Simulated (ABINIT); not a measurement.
Planning a run of ABINIT 10.8.3 on Ca2Sn (Fm-3m). The input:

```
acell 3*1.0 Angstrom
rprim 
  0.000000000000 3.780530860000 3.780530860000
  3.780530860000 0.000000000000 3.780530860000
  3.780530860000 3.780530860000 0.000000000000
ntypat 2
znucl 20 50
natom 3
typat 1 1 2
xred 
  0.750000000000 0.750000000000 0.750000000000
  0.250000000000 0.250000000000 0.250000000000
  0.000000000000 0.000000000000 0.000000000000
pp_dirpath "pseudos"
pseudos "Ca.upf, Sn.upf"
ecut 32
ngkpt 6 6 6
nshiftk 1
shiftk 0 0 0
kptopt 1
chksymbreak 0
nband 22
occopt 1
tolvrs 1e-10
nstep 60
prtwf 0
optforces 0
optstress 0
indata_prefix "in"
outdata_prefix "out"
tmpdata_prefix "tmp"
```

```sh
OMP_NUM_THREADS=1 mpirun -n 4 abinit run.abi > log
```

How long will it take on 4 MPI ranks of Arm Neoverse V1, shared host, and how much memory?

It took 40 s; on shared hardware allow 20 s to 80 s. Peak host memory was 0.41 GiB.

[Paths, hosts, dates, memory and timing lines, banners, echoed tables and standing remarks are left out of the program output.]

[Logs are printed without paths, hosts, clocks, repeated set-up lines and the standing remarks that a program may print on its own settings, such as how far it seeks lower states.]

[Runs of the session that timed out or met a known fault of the program may be left out.]

[Hosts, paths, dates, database ids (printed as entryN), source tags and the programs' standing remarks are cut or masked in the printed files.]

[G0W0 gaps are taken among the corrected bands and points alone; a level outside them can change the order at an edge.]

[Where the unnamed code stands beside ABINIT at settings called matched, ABINIT's density can come from a denser mesh and the files from another edition; pairs whose starting gaps differed by over 0.03 eV were left out, so agreement reads better than it is.]
